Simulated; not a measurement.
# Calculated records

LuBRh3 (Pm-3m): the cell at rest. The structure is cubic, space group Pm-3m (No. 221). The conventional cell has a = 4.121 Å, b = 4.121 Å, c = 4.121 Å, α = 90.00°, β = 90.00°, γ = 90.00°. Nearest to Lu lie 12 Rh at 2.91 Å and 8 B at 3.57 Å. Nearest to B lie 6 Rh at 2.06 Å and 8 Lu at 3.57 Å. Nearest to Rh lie 2 B at 2.06 Å and 8 Rh at 2.91 Å and 4 Lu at 2.91 Å. Farther neighbours are not listed. The calculation used DFT PBEsol, scalar-relativistic, plane waves, PAW; PAW set soft_1, with cutoff 420 eV, 12×12×12 k-mesh, Methfessel-Paxton occupations, smearing width 0.2 eV, PAW set soft 1 in one of its runs. The space group after relaxation (within 0.01 Å) is Pm-3m, the lattice constant a is 4.121 Å and the lattice constant b is 4.121 Å. The lattice constant c is 4.121 Å and the volume per atom is 14.0 Å³. It took 3 runs, 33 s in all on 4 threads of Arm Neoverse V2, shared host (the runs of this entry). The forces vanish by symmetry and the pressure is 0.000 GPa, within the tolerances set. The cell now holds 13.99 Å³/atom. The relaxation keeps the symmetry of its start, so it says nothing on stability against lower symmetry. The runs are without spin polarisation, although the cell has an odd electron count. Spin-orbit coupling is left out, which can matter for the heavy elements here. The PAW files were made for PBE and serve the other functionals too.

[Hosts, paths, dates, database ids (printed as entryN), source tags and the programs' standing remarks are cut or masked in the printed files.]
